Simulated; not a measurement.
Rows from a G0W0 calculation on As2O3 (layers cut from the bulk crystal) (G0W0 on PBE, plane waves, PAW; PAW set soft_1; 2×4×1 mesh, 332 empty bands, screening to 27 eV, PAW set soft_1 files), in eV. Spin-orbit coupling is left out.

```csv
row,k,band,start,Σx,Σc at the solution,Vxc
A,Γ,v1,-6.189,-22.446,2.647,-18.755
B,"(-0.500, 0.000, 0.000)",c2,-2.191,-8.724,-2.742,-13.233
C,"(-0.500, 0.000, 0.000)",c1,-2.218,-8.803,-2.603,-13.230
D,Γ,c2,-1.809,-8.970,-2.737,-13.524
E,"(-0.500, 0.000, 0.000)",v1,-6.245,-22.562,2.682,-18.847
F,Γ,c1,-2.111,-8.592,-2.534,-12.904
```

**Question.** Give the quasiparticle energies and the shift of each level.

The quasiparticle equation reads E = start + Σx + Σc(E) − Vxc.

```csv
row,E (eV),shift (eV)
A,-7.233,−1.044
B,-0.423,+1.768
C,-0.394,+1.825
D,0.008,+1.817
E,-7.279,−1.033
F,-0.333,+1.778
```

The gap over the computed points goes from 3.97 eV to 6.81 eV.

Limits: not at the basis limit; coarse mesh for a sheet; no spin-orbit coupling.

The run (G0W0, PBE, As2O3, 10 atoms, k-mesh 2×4×1, cutoff 420 eV, 332 empty bands, screening cutoff 27 eV, contour deformation) took 3.7 min on 4 threads of Arm Neoverse V1, shared host.

[Paths, hosts, dates, memory and timing lines, banners, echoed tables and standing remarks are left out of the program output.]

[Logs are printed without paths, hosts, clocks, repeated set-up lines and the standing remarks that a program may print on its own settings, such as how far it seeks lower states.]

[Runs of the session that timed out or met a known fault of the program may be left out.]

[Cells called generated may have been cut or substituted from an entry of the Crystallography Open Database or the Materials Project.]

[Hosts, paths, dates, database ids (printed as entryN), source tags and the programs' standing remarks are cut or masked in the printed files.]
